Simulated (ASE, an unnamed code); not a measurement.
## Relaxing I4_1/a (COD entry) ReH4NO4, size series (360 atoms)

Wanted: the relaxed structure of I4_1/a (COD entry) ReH4NO4, size series (360 atoms) and its electronic structure.

Main program and level: unnamed code; Kohn-Sham DFT, PBE, PAW (set soft_2), plane waves.

### Step 1. Starting point

The cell holds 360 atoms: 36 Re, 144 H, 36 N and 144 O. Its edges and angles: a = 18.003 Å, b = 18.003 Å, c = 12.399 Å, α = 90.0°, β = 90.0°, γ = 90.0°. It derives from ReH4NO4 (I4_1/a, COD entry), repeated 3×3×1. I4_1/a (COD entry) ReH4NO4 (cell 6.001, 6.001, 12.4, 90, 90, 90), 3 x 3 x 1 conventional cells; every coordinate displaced by a Gaussian of 0.05 Å; bonds to H set to neutron lengths (C-H 1.089, N-H 1.015, O-H 0.983, B-H 1.19 Å) where the listed ones are shorter.

What the set-up can't give: The Brillouin zone is sampled at Γ only, in a cell whose shortest periodic width is 12 Å. Spin–orbit coupling is left out, which matters for the levels of the heavy elements.

### Step 2. Single point at the start

A single point comes first, to see the forces before anything moves.

input.yaml

```yaml
crystal:
  lattice:
    - [18.0027, 0.0, 0.0]
    - [0.0, 18.0027, 0.0]
    - [0.0, 0.0, 12.3989]
  atoms:
    - { symbol: Re, position: [0.16847, 0.99712, 0.24782] }
    - { symbol: Re, position: [0.99799, 0.16633, 0.74592] }
    - { symbol: Re, position: [0.99786, 0.99973, 0.49934] }
    - { symbol: Re, position: [0.16764, 0.16961, 0.00054] }
    - { symbol: H, position: [0.32009, 0.11839, 0.30549] }
    - { symbol: H, position: [0.17956, 0.04846, 0.79162] }
    - { symbol: H, position: [0.20696, 0.15534, 0.54763] }
    - { symbol: H, position: [0.29214, 0.01363, 0.05648] }
    - { symbol: H, position: [0.01389, 0.04682, 0.94658] }
    - { symbol: H, position: [0.15247, 0.12463, 0.45295] }
    - { symbol: H, position: [0.12091, 0.0126, 0.70575] }
    - { symbol: H, position: [0.04619, 0.15463, 0.20759] }
    - { symbol: H, position: [0.15252, 0.28892, 0.79246] }
    - { symbol: H, position: [0.01394, 0.20609, 0.30354] }
    - { symbol: H, position: [0.04721, 0.31394, 0.04878] }
    - { symbol: H, position: [0.12215, 0.18496, 0.54861] }
    - { symbol: H, position: [0.18429, 0.21287, 0.45528] }
    - { symbol: H, position: [0.32033, 0.29203, 0.9418] }
    - { symbol: H, position: [0.29094, 0.1829, 0.20082] }
    - { symbol: H, position: [0.21114, 0.31935, 0.70866] }
    - { symbol: "N", position: [0.9991, 0.16371, 0.24348] }
    - { symbol: "N", position: [0.16919, 0.99272, 0.74481] }
    - { symbol: "N", position: [0.16138, 0.16885, 0.50697] }
    - { symbol: "N", position: [0.99753, 0.00358, 0.99768] }
    - { symbol: O, position: [0.2351, 0.03844, 0.17095] }
    - { symbol: O, position: [0.26878, 0.12214, 0.66525] }
    - { symbol: O, position: [0.29229, 0.06608, 0.42321] }
    - { symbol: O, position: [0.20845, 0.09567, 0.92262] }
    - { symbol: O, position: [0.09435, 0.12489, 0.08317] }
    - { symbol: O, position: [0.06813, 0.04049, 0.57202] }
    - { symbol: O, position: [0.04112, 0.10488, 0.83761] }
    - { symbol: O, position: [0.12269, 0.07341, 0.32762] }
    [... 322 atom lines left out ...]
    - { symbol: O, position: [0.79305, 0.9011, 0.92155] }
    - { symbol: O, position: [0.7107, 0.9345, 0.41858] }
    - { symbol: O, position: [0.92461, 0.95705, 0.5754] }
    - { symbol: O, position: [0.90165, 0.87872, 0.08983] }
    - { symbol: O, position: [0.87403, 0.9364, 0.33042] }
    - { symbol: O, position: [0.95872, 0.89786, 0.83745] }
kpoints:
  mp_grid: { grid: [1, 1, 1] }
hamiltonian:
  xc: pbe
scf:
  occupations: { method: fermi_dirac, width: 0.05 }
output:
  forces: true
```

Started as:

```console
dft run input.yaml --threads 4 --pin off --max-ram 15872MiB --backend cpu --events-out ev --progress --plain --runs-dir out
```

Numbers of over 12 decimals in the logs are rounded to 6 here.

The log of the run:

```text
Engine: dft, aarch64-unknown-linux-gnu
Pseudopotentials: kind: paw
Pseudopotential: Re, paw, valence charge 15, recommended cutoff 420 eV (normal), Re.paw
Pseudopotential: H, paw, valence charge 1, recommended cutoff 420 eV (normal), H.paw
Pseudopotential: N, paw, valence charge 5, recommended cutoff 420 eV (normal), N.paw
Pseudopotential: O, paw, valence charge 6, recommended cutoff 420 eV (normal), O.paw
[... 5 lines on functional and potentials left out ...]
Crystal: 360 atoms, lattice volume = 4018.449 Å³
Basis set: ecut = 420 eV, 78573 PW (Γ), exchange–correlation on 250×250×180 points (8 copies of the dense FFT grid, shifted against one another)
Bands: 1224, of which v1, the nominal top of the filled ones, is band 864 counted from 1 (863 counted from 0)
Symmetry: 1 space group operations
Space group: P1 (ITA 1), of the structure as read, at distance tolerance 1.6e-4 Å
k-points: 1
[... 9 lines on functional and potentials left out ...]
Initial density: superposition of atomic densities (neutral atoms: chi_scale 0, normalization atom), corrected by the library's trained network
Initial wavefunctions: pseudopotential atomic-orbital guess
Functional: x = pbe(κ = 0.804, μ = 0.219515), c = pbe(β = 0.066725)
SCF iter   1: F=—  HF=-489087.335512 eV  |F-HF|=—  |Δ(HF+E_count)|=         —  Δρ=3.89e-3  dr2=1.12e0  ethr=1.77e-3  ⟨swp⟩=6.0  Hψ=5102  notcnv=0
preconditioner: auto → Resta (q_TF=auto, 2.370 Å⁻¹)  ε∞=3.5  [insulator: Δε(μ)=3.438 eV  Ē_g=14.123 eV  σ=0.050 eV  W_gap=1.00  n_scr=912 (ndim 8)  ℏωp=22.2 eV  f_vac=0.170  D(μ)=0.00/eV (n_scr^D=0)  ε∞_Penn≈3.5]
SCF iter   2: F=—  HF=-489087.033837 eV  |F-HF|=—  |Δ(HF+E_count)|=   3.02e-1  Δρ=2.50e-3  dr2=3.46e-1  ethr=6.46e-5  ⟨swp⟩=2.0  Hψ=1847  notcnv=0  defer=297
SCF iter   3: F=—  HF=-489086.950787 eV  |F-HF|=—  |Δ(HF+E_count)|=   8.30e-2  Δρ=1.84e-3  dr2=2.06e-1  ethr=2.00e-5  ⟨swp⟩=4.0  Hψ=1540  notcnv=0  defer=74
automatic band count: iteration 3 solves 1001 bands in place of 1224: the levels show a gap, and the empty bands left out lie too high to hold charge; the band table lists the bands solved (type scf.n_extra_bands for more)
SCF iter   4: F=—  HF=-489086.906419 eV  |F-HF|=—  |Δ(HF+E_count)|=   4.44e-2  Δρ=7.29e-4  dr2=2.78e-2  ethr=1.19e-5  ⟨swp⟩=2.0  Hψ=1464  notcnv=0  defer=74
SCF iter   5: F=—  HF=-489086.906082 eV  |F-HF|=—  |Δ(HF+E_count)|=   3.37e-4  Δρ=6.44e-4  dr2=1.96e-2  ethr=1.61e-6  ⟨swp⟩=2.0  Hψ=1757  notcnv=0  defer=122
SCF iter   6: F=—  HF=-489086.903544 eV  |F-HF|=—  |Δ(HF+E_count)|=   2.54e-3  Δρ=1.47e-4  dr2=7.84e-4  ethr=1.13e-6  ⟨swp⟩=2.0  Hψ=1463  notcnv=0  defer=122
SCF iter   7: F=—  HF=-489086.903889 eV  |F-HF|=—  |Δ(HF+E_count)|=   3.45e-4  Δρ=1.31e-4  dr2=7.78e-4  ethr=4.54e-8  ⟨swp⟩=2.0  Hψ=1598  notcnv=0  defer=122
SCF iter   8: F=—  HF=-489086.903824 eV  |F-HF|=—  |Δ(HF+E_count)|=   6.49e-5  Δρ=2.55e-5  dr2=2.93e-5  ethr=4.50e-8  ⟨swp⟩=2.0  Hψ=1435  notcnv=0  defer=122
SCF iter   9: F=—  HF=-489086.903329 eV  |F-HF|=—  |Δ(HF+E_count)|=   4.95e-4  Δρ=1.66e-5  dr2=1.15e-5  ethr=1.70e-9  ⟨swp⟩=2.0  Hψ=1596  notcnv=0  defer=122
SCF iter  10: F=—  HF=-489086.903332 eV  |F-HF|=—  |Δ(HF+E_count)|=   3.75e-6  Δρ=9.22e-6  dr2=3.75e-6  ethr=6.67e-10  ⟨swp⟩=2.0  Hψ=1595  notcnv=0  defer=122
SCF iter  11: F=—  HF=-489086.903334 eV  |F-HF|=—  |Δ(HF+E_count)|=   1.17e-6  Δρ=4.34e-6  dr2=8.77e-7  ethr=2.17e-10  ⟨swp⟩=2.0  Hψ=1436  notcnv=0  defer=122
SCF iter  12: F=—  HF=-489086.903334 eV  |F-HF|=—  |Δ(HF+E_count)|=   2.49e-7  Δρ=2.27e-6  dr2=2.26e-7  ethr=5.08e-11  ⟨swp⟩=2.0  Hψ=1598  notcnv=0  defer=122
SCF iter  13: F=-489086.903334 eV  HF=-489086.903334 eV  |F-HF|=1.98e-8  |Δ(HF+E_count)|=   5.60e-8  Δρ=9.24e-7  dr2=3.82e-8  ethr=5.79e-12  ⟨swp⟩=4.0  Hψ=2589  notcnv=0
SCF 1 converged in 13 iterations: F = -489086.903334 eV  dr2 = 3.82e-8
  greatest PAW one-centre occupation: 1.000 electrons in one spin orbital (limit 2), on the Re atom at site 241 (counted from 0), in its partial waves of l = 0
SCF converged after 13 iterations
Free energy (F): -489086.903334 eV
Harris-Foulkes:  -489086.903334 eV  (|F-HF|=1.98e-8)
Internal energy: -489086.903334 eV  (E = F + TS)
E sigma→0 (E₀):  -489086.903334 eV
Fermi energy:    3.750749 eV
--- Per-component energies (eV) ---
  E_band       = -21150.440336
  E_kinetic    = 51248.802538
  E_local      = -163610.368969  (includes V_loc(G=0)·N_el)
  E_nonlocal   = 10473.973385
  E_hartree    = 60244.188902
  E_xc         = -28469.643628
  E_vxc        = -28682.344535  (∫ρ·V_xc dr)
  E_paw        = -339119.807717  (= ΣΔE_a)
  E_vpaw       = -11069.049335  (= ΣTr[D̂ρ^β])
  E_aug_tail   = 0.167663  (compensation charges beyond the density's cutoff)
  E_ewald      = -79854.215509
  E_smearing   = -0.000000  (= −TS)
  E_closure    = -0.000000  (closes the sum)
  Σ components = -489086.903334   (vs F -489086.903334, Δ=0.00e0)
--- Forces (eV/Å), atoms counted from 1 ---
  atom   1  Re    -2.71250875     6.07277015     3.03366512
  atom   2  Re     1.38221350     0.29599712     3.33727778
  atom   3  Re    -4.15301960     3.96582231     2.69265554
  atom   4  Re    -2.75587956    -3.72944671     1.20889340
  atom   5  H      0.48794329     2.22280121    -1.49960321
  atom   6  H     -0.08495654    -2.82657150    -0.84033685
  atom   7  H      1.03960941    -0.60670891     1.63517573
  atom   8  H      0.11851412    -0.31057948    -0.95274712
  atom   9  H      0.06664733     0.07659793     0.54584219
  atom  10  H     -0.64957242     0.28511173     0.24543098
  atom  11  H      1.03958141    -0.92534818    -0.68174885
  atom  12  H      2.02961103    -0.77697553    -2.05323356
  atom  13  H     -0.45105098    -0.86895956     1.04491233
  atom  14  H     -0.43604022    -0.80065370    -1.26878698
[...]
atom 359  O      0.70935443    -1.26489554     0.96843236
  atom 360  O     -0.09057215    -0.30191823    -0.38094303
  max |Σ_I F_I| component: 4.48e-5 eV/Å
```

Elapsed: 4.6 min, on 4 threads of Arm Neoverse V1, shared host; peak memory 9.3 GiB.

Reading the cycles: dr2 is the Hartree energy of the density residual (eV), the measure of convergence; HF is the Harris–Foulkes estimate of the energy, which meets the free energy F at convergence.

The run gave:

* free energy: -489086.9033 eV
* free energy per atom: -1358.5747 eV/atom
* SCF cycles: 13
* r.m.s. force component: 2.596 eV/Å
* longest force: 16.13 eV/Å
* Fermi energy: 3.751 eV

The r.m.s. force component of 2.6 eV/Å sets the starting point.

Length of the force by element:

| element | coordination | atoms | mean length of the force (eV/Å) | spread | least | most |
| --- | --- | --- | --- | --- | --- | --- |
| H | all | 144 | 2.29 | 1.98 | 0.303 | 11.0 |
| N | all | 36 | 6.30 | 2.86 | 1.91 | 13.8 |
| O | all | 144 | 2.85 | 2.29 | 0.341 | 12.7 |
| Re | all | 36 | 7.32 | 3.27 | 2.34 | 16.1 |

### Step 3. Relaxation

The atoms are relaxed in the fixed cell, aiming at the force tolerance of the input.

input.yaml: that of step 2 with these lines changed.

```diff
@@ -15 +15,4 @@
   forces: true
+relax:
+  f_tol: 0.05
+  max_steps: 74
```

The log of the run:

```text
[...]
Crystal: 360 atoms, lattice volume = 4018.449 Å³
Basis set: ecut = 420 eV, 78573 PW (Γ), exchange–correlation on 250×250×180 points (8 copies of the dense FFT grid, shifted against one another)
Bands: 1224, of which v1, the nominal top of the filled ones, is band 864 counted from 1 (863 counted from 0)
Symmetry: 1 space group operations
[...]
k-points: 1
[...]
SCF iter   1: F=—  HF=-489087.335510 eV  |F-HF|=—  |Δ(HF+E_count)|=         —  Δρ=3.89e-3  dr2=1.12e0  ethr=1.77e-3  ⟨swp⟩=6.0  Hψ=5102  notcnv=0
[...]
SCF iter   8: F=-489086.903312 eV  HF=-489086.903324 eV  |F-HF|=1.20e-5  |Δ(HF+E_count)|=   5.08e-5  Δρ=2.88e-5  dr2=3.81e-5  ethr=3.62e-9  ⟨swp⟩=2.0  Hψ=3548  notcnv=0
SCF 1 converged in 8 iterations: F = -489086.903312 eV  dr2 = 3.81e-5
[...]
relax step   1: F+E_penalty+E_count = -489086.90331196 eV  Δ(F+E_penalty+E_count) = +0.000e0 eV  max|allowed force component| = 1.297e1 eV/Å  Δτ_max = 0.0000 Å  (8 SCF iters, dr2 threshold 6.25e-5 eV, accepted)
[...]
relax step   2: F+E_penalty+E_count = -489120.20606660 eV  Δ(F+E_penalty+E_count) = -3.330e1 eV  max|allowed force component| = 3.285e0 eV/Å  Δτ_max = 0.1947 Å  (9 SCF iters, dr2 threshold 1.00e-4 eV, accepted)
[...]
relax step   3: F+E_penalty+E_count = -489123.65791953 eV  Δ(F+E_penalty+E_count) = -3.452e0 eV  max|allowed force component| = 6.957e-2 eV/Å  Δτ_max = 0.1390 Å  (8 SCF iters, dr2 threshold 1.00e-4 eV, accepted)
[...]
relax step   4: F+E_penalty+E_count = -489123.68405390 eV  Δ(F+E_penalty+E_count) = -2.613e-2 eV  max|allowed force component| = 7.070e-3 eV/Å  Δτ_max = 0.0313 Å  (10 SCF iters, accepted)
SCF converged after 10 iterations
Free energy (F): -489123.684054 eV
[...]
Internal energy: -489123.684054 eV  (E = F + TS)
E sigma→0 (E₀):  -489123.684054 eV
Fermi energy:    3.638939 eV
[...]
--- Forces (eV/Å), atoms counted from 1 ---
  atom   1  Re     0.00039442    -0.00020357     0.00432347
  atom   2  Re    -0.00272317     0.00070164    -0.00023851
  atom   3  Re     0.00085486    -0.00275322     0.00123526
  atom   4  Re    -0.00095617     0.00061981    -0.00385557
  atom   5  H     -0.00141893    -0.00132168    -0.00170334
  atom   6  H      0.00034740    -0.00378670     0.00022300
  atom   7  H     -0.00012789    -0.00114091     0.00027987
  atom   8  H     -0.00006651     0.00023082     0.00078560
  atom   9  H     -0.00161201     0.00115511     0.00116367
  atom  10  H     -0.00057267     0.00006366     0.00231043
  atom  11  H      0.00157672     0.00103978    -0.00049221
  atom  12  H     -0.00222948    -0.00057331    -0.00130464
  atom  13  H      0.00211953     0.00042561    -0.00196330
  atom  14  H     -0.00090387    -0.00021039    -0.00055342
[...]
atom 359  O     -0.00051254     0.00217970    -0.00098868
  atom 360  O      0.00033465     0.00388424     0.00172059
  max |Σ_I F_I| component: 1.18e-5 eV/Å
--- Relaxed structure (4 steps of the walk, 4 accepted, 0 SCFs on fresh bases) ---
  F+E_penalty+E_count = -489123.68405390 eV   max|allowed force component| = 7.070e-3 eV/Å
  atoms:
    - { symbol: Re, position: [0.166852, 1.000016, 0.249593] }
    - { symbol: Re, position: [0.999899, 0.166789, 0.749688] }
    - { symbol: Re, position: [0.999872, 1.000011, 0.500063] }
    - { symbol: Re, position: [0.166699, 0.166926, -1.8686701836251876e-5] }
[...]
- { symbol: O, position: [0.959855, 0.901596, 0.830363] }
```

Elapsed: 16 min, on 4 threads; peak memory 9.3 GiB.

The steps of the relaxation:

| step | energy less that of the first step (eV) | largest force component (eV/Å) |
| --- | --- | --- |
| 1 | 0.0000 | 12.9662 |
| 2 | -33.3028 | 3.2855 |
| 3 | -36.7546 | 0.0696 |
| 4 | -36.7807 | 0.0071 |

The atoms that moved most (Å):

| atom | dx | dy | dz | length |
| --- | --- | --- | --- | --- |
| O38 | 0.053 | -0.168 | 0.015 | 0.177 |
| H90 | -0.046 | -0.062 | -0.148 | 0.167 |
| H251 | -0.055 | 0.021 | -0.156 | 0.167 |
| H288 | 0.065 | -0.111 | 0.103 | 0.165 |
| H167 | -0.160 | 0.034 | 0.017 | 0.165 |
| O273 | 0.095 | -0.055 | -0.122 | 0.164 |
| O65 | -0.133 | -0.087 | 0.033 | 0.163 |
| N181 | -0.058 | -0.062 | 0.135 | 0.159 |

The relaxation changed the energy by -102 meV/atom, and atoms moved by 0.088 Å r.m.s., 0.18 Å at most.

### Step 4. Structure statistics after relaxation

Bonds before and after, by the cutoffs listed below:

| pair | bonds before | bonds after | mean before (Å) | mean after (Å) | spread before (Å) | spread after (Å) |
| --- | --- | --- | --- | --- | --- | --- |
| H-N | 144 | 144 | 1.031 | 1.036 | 0.068 | 0.000 |
| O-Re | 144 | 144 | 1.733 | 1.741 | 0.068 | 0.000 |

Density 3.99 g/cm³, 11.16 Å³ an atom.

g(r), total and by pair (bins of 0.2 Å):

| r (Å) | total | H-H | H-O | H-N | H-Re | O-O | O-N |
| --- | --- | --- | --- | --- | --- | --- | --- |
| 1.00 | 3.38 | 0.00 | 0.00 | 42.25 | 0.00 | 0.00 | 0.00 |
| 1.20 | 0.00 | 0.00 | 0.00 | 0.00 | 0.00 | 0.00 | 0.00 |
| 1.40 | 0.00 | 0.00 | 0.00 | 0.00 | 0.00 | 0.00 | 0.00 |
| 1.60 | 0.64 | 3.96 | 0.00 | 0.00 | 0.00 | 0.00 | 0.00 |
| 1.80 | 3.46 | 7.45 | 3.33 | 0.00 | 0.00 | 0.00 | 0.00 |
| 2.00 | 0.00 | 0.00 | 0.00 | 0.00 | 0.00 | 0.00 | 0.00 |
| 2.20 | 0.00 | 0.00 | 0.00 | 0.00 | 0.00 | 0.00 | 0.00 |
| 2.40 | 0.00 | 0.00 | 0.00 | 0.00 | 0.00 | 0.00 | 0.00 |
| 2.60 | 0.50 | 0.00 | 1.56 | 0.00 | 0.00 | 0.00 | 0.00 |
| 2.80 | 1.57 | 0.00 | 1.44 | 0.00 | 0.00 | 4.12 | 5.55 |
| 3.00 | 0.38 | 0.00 | 0.00 | 0.00 | 0.00 | 0.00 | 4.75 |
| 3.20 | 1.24 | 0.00 | 2.17 | 0.00 | 0.00 | 3.41 | 0.00 |
| 3.40 | 1.70 | 0.92 | 1.89 | 0.00 | 4.01 | 1.93 | 0.00 |
| 3.60 | 1.06 | 3.21 | 0.85 | 0.00 | 3.48 | 0.00 | 0.00 |
| 3.80 | 0.64 | 0.21 | 0.74 | 3.12 | 0.00 | 0.76 | 0.00 |
| 4.00 | 1.22 | 0.01 | 2.78 | 0.00 | 2.79 | 0.69 | 0.00 |
| 4.20 | 0.81 | 1.31 | 0.00 | 2.55 | 0.00 | 0.00 | 2.48 |
| 4.40 | 1.11 | 1.13 | 0.00 | 2.38 | 0.00 | 1.14 | 0.00 |
| 4.60 | 1.09 | 0.53 | 1.00 | 0.00 | 4.20 | 1.08 | 0.00 |
| 4.80 | 1.10 | 0.96 | 1.48 | 0.00 | 1.99 | 0.00 | 3.95 |
| 5.00 | 1.26 | 0.00 | 1.31 | 0.00 | 3.52 | 1.75 | 1.74 |
| 5.20 | 1.31 | 2.49 | 2.04 | 1.60 | 0.00 | 0.82 | 0.00 |
| 5.40 | 0.61 | 0.38 | 0.74 | 1.56 | 0.00 | 0.39 | 1.53 |
| 5.60 | 0.84 | 0.34 | 0.35 | 0.00 | 1.40 | 1.40 | 1.38 |
| 5.80 | 1.14 | 1.33 | 1.57 | 1.31 | 0.00 | 1.31 | 1.35 |
| 6.00 | 1.09 | 1.54 | 0.46 | 0.00 | 0.00 | 1.86 | 1.26 |
| 6.20 | 0.68 | 0.00 | 1.38 | 0.00 | 0.00 | 1.17 | 0.00 |
| 6.40 | 0.66 | 1.38 | 0.00 | 2.19 | 0.00 | 1.08 | 0.00 |

Bonds by pair of elements; cutoffs follow the first minimum of g(r), held within bounds set by covalent radii, and pairs that aren't listed don't count as bonded:

| pair A-B | cutoff (Å) | bonds | mean length (Å) | spread (Å) | shortest (Å) | B about A | A about B |
| --- | --- | --- | --- | --- | --- | --- | --- |
| H-N | 1.27 | 144 | 1.04 | 0 | 1.04 | 1 | 4 |
| O-Re | 2.54 | 144 | 1.74 | 0 | 1.74 | 1 | 4 |

How many atoms have how many bonded neighbours:

| element | mean | 1 | 4 |
| --- | --- | --- | --- |
| H | 1 | 144 | 0 |
| N | 4 | 0 | 36 |
| O | 1 | 144 | 0 |
| Re | 4 | 0 | 36 |

Bond angles (no mean is given where the spread exceeds 20°):

| angle | count | mean (°) | spread (°) |
| --- | --- | --- | --- |
| H-N-H | 216 | 110 | 1.4 |
| O-Re-O | 216 | 110 | 0.4 |

With the cutoffs above, all H atoms have 1, all N atoms have 4, all O atoms have 1 and all Re atoms have 4 bonded neighbours. The H-N-H angle averages 110° with a spread of 1.4°.

(Part 1 of 2 ends here.)

[Logs are printed without paths, hosts, clocks, repeated set-up lines and the standing remarks that a program may print on its own settings, such as how far it seeks lower states.]

[Hosts, paths, dates, database ids (printed as entryN), source tags and the programs' standing remarks are cut or masked in the printed files.]
